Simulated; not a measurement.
## Mg_Cd in MgCdC2O6 (R-3), charge +1

One charge state (+1) of a antisite in MgCdC2O6 (R-3), run in a cell of 80 host atoms with 1 Cd taken out and 1 Mg put in.

Method: plane-wave PAW DFT, PBEsol; relaxation and single points of a defect supercell at fixed charge in a uniform background.

Most raw output is cut from this account.

### 1. Starting point

The cell holds 80 atoms: 9 Mg, 7 Cd, 16 C and 48 O. Its edges and angles: a = 11.723 Å, b = 11.723 Å, c = 11.723 Å, α = 48.3°, β = 48.3°, γ = 48.3°. It derives from MgCdC2O6 (space group R-3). Nearest the centre at fractional (0.500, 0.500, 0.500): Mg72 at 0.00 Å, O40 at 2.31 Å, O59 at 2.31 Å, O26 at 2.31 Å, O47 at 2.31 Å, O15 at 2.31 Å, O68 at 2.31 Å, C44 at 3.09 Å. The cell carries charge +1.

Screening for the image-charge correction: ε∞ = (3.41, 3.41, 2.62), ε0 = (8.69, 8.69, 7.25), computed on the host (DFPT, PBEsol).

The cell's shortest repeat is 9.6 Å.

The total moment is held at 1 μB.

### 2. Relaxing the atoms, PBEsol

Each atom starts 0.05 Å or so off its site in a random direction: a symmetric start keeps its symmetry, and would miss off-centre moves and Jahn–Teller distortions. Forces are taken at one point at (¼, ¼, ¼). The cell holds 1 electron fewer than the neutral one, with a uniform background that keeps it neutral on the whole. The electron count is odd, so at least one spin is unpaired; this run locks the moment at 1 μB.

Contents of qp1_M1.relax/input.yaml:

```yaml
crystal:
  lattice:
    - [4.79420872, 2.76793773, 10.33358203]
    - [-4.79420872, 2.76793773, 10.33358203]
    - [0.0, -5.53587536, 10.33358206]
  atoms:
    - { symbol: Mg, position: [0.25, 0.25, 0.25] }
    - { symbol: Cd, position: [0.0, 0.0, 0.0] }
    - { symbol: C, position: [0.12257724, 0.12257724, 0.12257724] }
    - { symbol: C, position: [0.37742276, 0.37742276, 0.37742276] }
    - { symbol: O, position: [0.24990548, 0.48207437, 0.13630137] }
    - { symbol: O, position: [0.48207437, 0.13630137, 0.24990548] }
    - { symbol: O, position: [0.13630137, 0.24990548, 0.48207437] }
    - { symbol: O, position: [0.25009452, 0.01792563, 0.36369863] }
    - { symbol: O, position: [0.01792563, 0.36369863, 0.25009452] }
    - { symbol: O, position: [0.36369863, 0.25009452, 0.01792563] }
    - { symbol: Mg, position: [0.25, 0.25, 0.75] }
    - { symbol: Cd, position: [0.0, 0.0, 0.5] }
    - { symbol: C, position: [0.12257724, 0.12257724, 0.62257724] }
    - { symbol: C, position: [0.37742276, 0.37742276, 0.87742276] }
    - { symbol: O, position: [0.24990548, 0.48207437, 0.63630137] }
    - { symbol: O, position: [0.48207437, 0.13630137, 0.74990548] }
    - { symbol: O, position: [0.13630137, 0.24990548, 0.98207437] }
    - { symbol: O, position: [0.25009452, 0.01792563, 0.86369863] }
    - { symbol: O, position: [0.01792563, 0.36369863, 0.75009452] }
    - { symbol: O, position: [0.36369863, 0.25009452, 0.51792563] }
    - { symbol: Mg, position: [0.25, 0.75, 0.25] }
    - { symbol: Cd, position: [0.0, 0.5, 0.0] }
    - { symbol: C, position: [0.12257724, 0.62257724, 0.12257724] }
    - { symbol: C, position: [0.37742276, 0.87742276, 0.37742276] }
    - { symbol: O, position: [0.24990548, 0.98207437, 0.13630137] }
    - { symbol: O, position: [0.48207437, 0.63630137, 0.24990548] }
    - { symbol: O, position: [0.13630137, 0.74990548, 0.48207437] }
    - { symbol: O, position: [0.25009452, 0.51792563, 0.36369863] }
    - { symbol: O, position: [0.01792563, 0.86369863, 0.25009452] }
    - { symbol: O, position: [0.36369863, 0.75009452, 0.01792563] }
    - { symbol: Mg, position: [0.25, 0.75, 0.75] }
    - { symbol: Cd, position: [0.0, 0.5, 0.5] }
    - { symbol: C, position: [0.12257724, 0.62257724, 0.62257724] }
    - { symbol: C, position: [0.37742276, 0.87742276, 0.87742276] }
    - { symbol: O, position: [0.24990548, 0.98207437, 0.63630137] }
    - { symbol: O, position: [0.48207437, 0.63630137, 0.74990548] }
    - { symbol: O, position: [0.13630137, 0.74990548, 0.98207437] }
    - { symbol: O, position: [0.25009452, 0.51792563, 0.86369863] }
    - { symbol: O, position: [0.01792563, 0.86369863, 0.75009452] }
    - { symbol: O, position: [0.36369863, 0.75009452, 0.51792563] }
    - { symbol: Mg, position: [0.75, 0.25, 0.25] }
    - { symbol: Cd, position: [0.5, 0.0, 0.0] }
    - { symbol: C, position: [0.62257724, 0.12257724, 0.12257724] }
    - { symbol: C, position: [0.87742276, 0.37742276, 0.37742276] }
    - { symbol: O, position: [0.74990548, 0.48207437, 0.13630137] }
    - { symbol: O, position: [0.98207437, 0.13630137, 0.24990548] }
    - { symbol: O, position: [0.63630137, 0.24990548, 0.48207437] }
    - { symbol: O, position: [0.75009452, 0.01792563, 0.36369863] }
    - { symbol: O, position: [0.51792563, 0.36369863, 0.25009452] }
    - { symbol: O, position: [0.86369863, 0.25009452, 0.01792563] }
    - { symbol: Mg, position: [0.75, 0.25, 0.75] }
    - { symbol: Cd, position: [0.5, 0.0, 0.5] }
    - { symbol: C, position: [0.62257724, 0.12257724, 0.62257724] }
    - { symbol: C, position: [0.87742276, 0.37742276, 0.87742276] }
    - { symbol: O, position: [0.74990548, 0.48207437, 0.63630137] }
    - { symbol: O, position: [0.98207437, 0.13630137, 0.74990548] }
    - { symbol: O, position: [0.63630137, 0.24990548, 0.98207437] }
    - { symbol: O, position: [0.75009452, 0.01792563, 0.86369863] }
    - { symbol: O, position: [0.51792563, 0.36369863, 0.75009452] }
    - { symbol: O, position: [0.86369863, 0.25009452, 0.51792563] }
    - { symbol: Mg, position: [0.75, 0.75, 0.25] }
    - { symbol: Cd, position: [0.5, 0.5, 0.0] }
    - { symbol: C, position: [0.62257724, 0.62257724, 0.12257724] }
    - { symbol: C, position: [0.87742276, 0.87742276, 0.37742276] }
    - { symbol: O, position: [0.74990548, 0.98207437, 0.13630137] }
    - { symbol: O, position: [0.98207437, 0.63630137, 0.24990548] }
    - { symbol: O, position: [0.63630137, 0.74990548, 0.48207437] }
    - { symbol: O, position: [0.75009452, 0.51792563, 0.36369863] }
    - { symbol: O, position: [0.51792563, 0.86369863, 0.25009452] }
    - { symbol: O, position: [0.86369863, 0.75009452, 0.01792563] }
    - { symbol: Mg, position: [0.75, 0.75, 0.75] }
    - { symbol: Mg, position: [0.5, 0.5, 0.5] }
    - { symbol: C, position: [0.62257724, 0.62257724, 0.62257724] }
    - { symbol: C, position: [0.87742276, 0.87742276, 0.87742276] }
    - { symbol: O, position: [0.74990548, 0.98207437, 0.63630137] }
    - { symbol: O, position: [0.98207437, 0.63630137, 0.74990548] }
    - { symbol: O, position: [0.63630137, 0.74990548, 0.98207437] }
    - { symbol: O, position: [0.75009452, 0.51792563, 0.86369863] }
    - { symbol: O, position: [0.51792563, 0.86369863, 0.75009452] }
    - { symbol: O, position: [0.86369863, 0.75009452, 0.51792563] }
  host:
    repeats: [2, 2, 2]
    atoms:
      - { symbol: Mg, position: [0.5, 0.5, 0.5] }
      - { symbol: Cd, position: [0.0, 0.0, 0.0] }
      # ... 8 more atoms of the perfect host
total_charge: 1
basis:
  ecutwfc: 420
  xc_grid: 2
hamiltonian:
  xc: pbesol
kpoints:
  mp_grid: { grid: [1, 1, 1], shift: [0.25, 0.25, 0.25] }
magnetization:
  spin_polarized: true
  initial_magnetization: 1
  spin_locking: { lock_magnetization: hard }
scf:
  occupations: { method: fixed }
  max_iter: 60
output:
  forces: true
  charged_corrections:
    epsilon: [3.41, 3.41, 2.62]
    static_epsilon: [8.69, 8.69, 7.25]
    defect_position: [0.5, 0.5, 0.5]
relax:
  f_tol: 0.02
  max_steps: 80
  random_displacement: { amplitude: 0.05, seed: 528 }
checkpoint:
  write: "../qp1_M1.relax.run"
  compress: false
  write_wavefunctions: true
  write_every: 100000
```

On the command line:

```sh
$ dft run input.yaml --threads 4 --pin off --max-ram 7536MiB --backend cpu --events-out ev --progress --plain --runs-dir out
```

The job ended after 4.3 min (4 threads of Intel Xeon 6975P-C (Granite Rapids), shared host; peak memory 3.1 GiB).

The run stopped without converging, so none of its numbers is a property of the system.

The program's message: “Error: did not converge after 60 iterations: dr2 = 5.32e-2 (threshold 2.76e-6), under the density mixer `msr1`, which `scf.mixing.algorithm: auto` chose by the deck's other keys (type `scf.mixing.algo …”

### 3. Relaxation

Random displacements of about 0.05 Å break the site symmetry at the start, so that the relaxation can reach a distorted minimum if there is one. Forces are taken at one point at (¼, ¼, ¼). The cell holds 1 electron fewer than the neutral one, with a uniform background that keeps it neutral on the whole. The electron count is odd, so at least one spin is unpaired; this run locks the moment at 1 μB.

Run again with a Fermi–Dirac width of 0.01 eV in place of fixed occupations.

qp1_M1.relax_smeared/input.yaml, as its differences from qp1_M1.relax/input.yaml of step 2:

```diff
@@ -105,3 +105,3 @@
 scf:
-  occupations: { method: fixed }
+  occupations: { method: fermi_dirac, width: 0.01 }
   max_iter: 60
@@ -118,3 +118,3 @@
 checkpoint:
-  write: "../qp1_M1.relax.run"
+  write: "../qp1_M1.relax_smeared.run"
   compress: false
```

It took 3.7 min on 4 threads; peak memory 3.7 GiB; 14 min of CPU time.

Step by step:

```tsv
step	energy less that of the first step (eV)	largest force component (eV/Å)
1	0.0000	5.6983
2	-1.4514	2.9965
3	-3.2006	0.1649
4	-3.2265	0.0239
5	-3.2274	0.0075
```

The atoms that moved most (Å, from the sites as typed, ahead of the random displacement, the mean shift of all atoms taken out):

```tsv
atom	dx	dy	dz	length
O68	-0.032	-0.084	-0.099	0.134
O47	-0.089	-0.014	0.099	0.134
O40	0.088	0.014	-0.100	0.134
O15	0.032	0.084	0.099	0.134
O26	0.057	-0.070	0.099	0.134
O59	-0.057	0.069	-0.099	0.134
C44	-0.029	-0.033	-0.038	0.058
C33	0.029	0.033	0.038	0.058
```

The largest force component ends at 0.0075 eV/Å, within the tolerance of 0.02 eV/Å. The energy fell by 3.23 eV, counted from the randomly displaced start.

Neighbours of Mg72 at the end:

```tsv
atom	distance (Å)
O15	2.181
O68	2.181
O40	2.181
O59	2.181
O47	2.181
O26	2.181
C33	3.033
C44	3.033
C14	3.033
C24	3.033
C63	3.033
C53	3.033
```

### 4. Single point on the relaxed structure

The relaxed structure is kept and the sampling changed to a 2×2×2 shifted mesh. This run also reports how far each state near the gap is spread, and the spin density at the nuclei.

The sampling is now a 2×2×2 shifted mesh.

Contents of qp1_M1.point/input.yaml:

```yaml
crystal:
  checkpoint: "../qp1_M1.relax_smeared.run"
  host: checkpoint
total_charge: 1
basis:
  ecutwfc: 420
  xc_grid: 2
hamiltonian:
  xc: pbesol
kpoints:
  mp_grid: { grid: [2, 2, 2], shift: [0.5, 0.5, 0.5] }
magnetization:
  spin_polarized: true
  initial_magnetization: 1
  spin_locking: { lock_magnetization: hard }
scf:
  occupations: { method: fermi_dirac, width: 0.01 }
  max_iter: 60
output:
  forces: true
  eigenvalues: true
  charged_corrections:
    epsilon: [3.41, 3.41, 2.62]
    static_epsilon: [8.69, 8.69, 7.25]
    defect_position: [0.5, 0.5, 0.5]
  eigenstates: { localisation: true }
  populations: true
  efg: {}
checkpoint:
  read: "../qp1_M1.relax_smeared.run"
  write: "../qp1_M1.point.run"
  compress: false
  write_wavefunctions: false
  write_every: 100000
```

Wall time 2.9 min (4 threads); peak memory 6.1 GiB; 11 min of CPU time.

Under PBEsol at a 2×2×2 shifted mesh the largest force component on this structure is 0.03 eV/Å.

States next to the filling edge at the first k-point, on the run's own zero (eigenstates.tsv). The participation number counts the atoms that a state is spread over, of 80; bands count from 0.

```tsv
spin	band	energy (eV)	occupation	participation	largest share on	share
down	282	5.733	1.00	16.1	O37	0.10
down	283	5.786	1.00	16.4	O40	0.09
down	284	5.786	1.00	16.3	O15	0.10
down	285	6.132	0.83	14.9	O16	0.12
down	286	6.133	0.83	14.9	O27	0.10
down	287	6.147	0.52	18.2	O28	0.09
down	288	6.175	0.07	18.5	O39	0.09
down	289	6.185	0.03	15.2	O18	0.09
down	290	6.186	0.02	15.3	O37	0.11
down	291	9.945	0.00	28.1	Cd32	0.08
down	292	10.210	0.00	25.8	Cd12	0.09
up	285	6.084	1.00	23.6	O28	0.07
up	286	6.093	1.00	23.6	O18	0.07
up	287	6.093	1.00	24.4	O37	0.08
up	288	6.105	1.00	24.7	O39	0.07
up	289	6.106	1.00	25.1	O60	0.08
up	290	6.106	1.00	25.1	O16	0.08
up	291	9.934	0.00	28.0	Cd32	0.08
up	292	10.204	0.00	25.8	Cd12	0.09
up	293	11.093	0.00	50.6	C3	0.03
up	294	11.333	0.00	30.3	Cd62	0.11
up	295	11.333	0.00	30.3	Cd52	0.12
```

Löwdin populations of the atoms near the centre, and their excess over far atoms of the same element, which can also hold differences between inequivalent host sites (the log counts sites from 0):

```tsv
atom	distance from the centre (Å)	electrons	excess
Mg72	0.01	8.400	-0.007
O40	2.18	6.662	0.034
O15	2.18	6.662	0.034
O26	2.18	6.662	0.034
O59	2.18	6.662	0.034
O68	2.18	6.662	0.034
O47	2.19	6.662	0.034
C33	3.03	3.290	0.004
```

The atoms' spheres hold 0.65 of the 1 μB, none over 0.02 μB.

Isotropic hyperfine couplings from the contact spin densities (Fermi contact term with core polarisation, no dipolar part), the largest:

```tsv
atom	isotope	distance from the centre (Å)	contact spin density (e/Å³)	A (MHz)
Cd2	111Cd	7.57	-0.344	48.6
Cd52	111Cd	5.86	-0.239	33.7
Cd32	111Cd	5.86	-0.239	33.7
Cd62	111Cd	5.86	-0.239	33.7
Cd22	111Cd	4.79	-0.191	26.9
Cd42	111Cd	4.79	-0.190	26.8
Cd12	111Cd	4.79	-0.190	26.8
C64	13C	6.11	-0.0162	-2.7
C13	13C	6.11	-0.0162	-2.7
C23	13C	6.11	-0.0162	-2.7
```

From the caveats of place-levels on the PBEsol run of this state at a 2×2×2 shifted mesh, each cut to its opening words:

- charge +1 (1 μB): it parts from the run at its places by a charge that spreads by about 2.6 Å along one vector (1.4 Å or more is wide), by its potential at epsilon [3.41, 3.41, [...]
- charge +1 (1 μB): a band-filling correction moves a carrier to the host's band edge, which changes its energy by -0.113 eV
- charge +1 (1 μB): its alignment with the host at atomic sites is doubtful: the mean over the far sites moves by +0.0545 eV from their farther parts to their nearer, more than [...]

### 5. Results

- charge: +1
- total moment: 1.00 μB, locked in the input
- energy gained in the first finished relaxation of this state as set up: 3.23 eV, from the randomly displaced start
- largest displacement from the ideal sites: 0.13 Å
- neighbours of Mg72: O 2.18, O 2.18, O 2.18, O 2.18, O 2.18, O 2.18 Å
- move of Mg72 off its site: 0.00 Å
- states at the filling edge: filled in part

In words: At charge +1 the cell relaxes by 3.23 eV from its start (a figure that depends in part on that start) in its first finished relaxation; after the last one (PBEsol) atoms stand up to 0.13 Å from the ideal sites. place-levels (PBEsol) holds charge +1 at 1 μB, and puts (+1/0) at 0.00 eV (with band filling) above the valence top, with a gap of 3.73 eV. The energy fell by 3.227 eV from the randomly displaced start; against the sites as typed, O68 ends farthest off, by 0.13 Å, once the mean shift is taken out. Against a neutral run at the same places, place-levels reads the difference in charge as wide (2.59 Å where it is widest against the cell, wide from 1.39 Å); the carrier so read can be that of either run. Under PBEsol at a 2×2×2 shifted mesh, some levels at the filling edge are filled in part, under a smearing of 0.01 eV. Under PBEsol at a 2×2×2 shifted mesh, the place-levels run that reads this state adds a band-filling term of -0.11 eV, which it does where it finds carriers beyond a band edge of the host. Under PBEsol the spin or a carrier reads as spread out; as far as it is, those hyperfine couplings shrink as the cell grows and aren't those of a centre alone. Fixed occupations did not converge here, and a width of 0.01 eV did. Limits: PBEsol makes the gap too small and tends to spread out bound carriers; spin–orbit coupling, which can matter with heavy atoms, is left out.

[Logs are printed without paths, hosts, clocks, repeated set-up lines and the standing remarks that a program may print on its own settings, such as how far it seeks lower states.]

[Hosts, paths, dates, database ids (printed as entryN), source tags and the programs' standing remarks are cut or masked in the printed files.]

[A defect's name tells the site on which it was built; relaxed atoms can leave that site.]

[For some hosts the program warned that the k-mesh of the response run may be too coarse for force constants and the static dielectric constant; such warnings are not shown here.]
